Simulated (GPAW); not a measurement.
Two runs on InS (Pnnm).

The database entry behind the starting cell differs from later determinations by our own check (old, unrefined inner coordinates), so it need not match the best structure at ambient conditions.

It takes space group Pnnm (No. 58, orthorhombic). The conventional cell has a = 4.443 Å, b = 10.642 Å, c = 3.940 Å, α = 90.00°, β = 90.00°, γ = 90.00°. Nearest to In lie 3 S at 2.56 to 2.58 Å and 1 In at 2.80 Å. Nearest to S lie 3 In at 2.56 to 2.58 Å. Farther neighbours and most contacts between anions are not listed.

```xyz
8
Lattice="4.4430 0.0000 0.0000 0.0000 10.6420 0.0000 0.0000 0.0000 3.9400" Properties=species:S:1:pos:R:3 pbc="T T T"
In    0.5554    1.2877    0.0000
In    3.8876    9.3543    0.0000
In    2.7769    4.0333    1.9700
In    1.6661    6.6087    1.9700
S     4.4208    3.7779    0.0000
S     0.0222    6.8641    0.0000
S     2.1993    1.5431    1.9700
S     2.2437    9.0989    1.9700
```

The cell and positions come from the Crystallography Open Database and are kept as given unless a step says otherwise.

The first (GPAW, G0W0 on LDA, PAW, 4×2×4 mesh, 149 bands, screening to 50 eV, Godby-Needs plasmon pole) moved the gap on the mesh from 1.03 eV to 1.81 eV.

Q: What gap does the second give (GPAW, G0W0 with rALDA vertex on LDA, PAW, 4×2×4 mesh, 69 bands, screening to 30 eV, Godby-Needs plasmon pole)?

1.93 eV, that is +0.11 eV from the first. 

These stock PAW sets were not made for GW.

In the G0W0 with rALDA vertex run levels were corrected at 3 k points alone, so a gap called «on the mesh» is the least over those, and an edge elsewhere would be missed.

Wall times in the study that this comes from, which may hold more runs than are used here (GPAW, LDA, InS, 8 atoms, k-mesh 4×2×4, cutoff 450 eV), all on 4 MPI ranks of Arm Neoverse V1, shared host:

| run | bands | screening cutoff | frequencies | wall time |
| --- | --- | --- | --- | --- |
| states at fixed density | 159 | – | – | 2.1 min |
| GW | 149 | 50 eV | plasmon pole | 12 min |
| GW | 69 | 30 eV | plasmon pole | 3 min |

Each time is that of one step. Some steps read the files of earlier runs, which need not all be listed here.

[Paths, hosts, dates, memory and timing lines, banners, echoed tables and standing remarks are left out of the program output.]

[Logs are printed without paths, hosts, clocks, repeated set-up lines and the standing remarks that a program may print on its own settings, such as how far it seeks lower states.]

[Runs of the session that timed out or met a known fault of the program may be left out.]

[Hosts, paths, dates, database ids (printed as entryN), source tags and the programs' standing remarks are cut or masked in the printed files.]
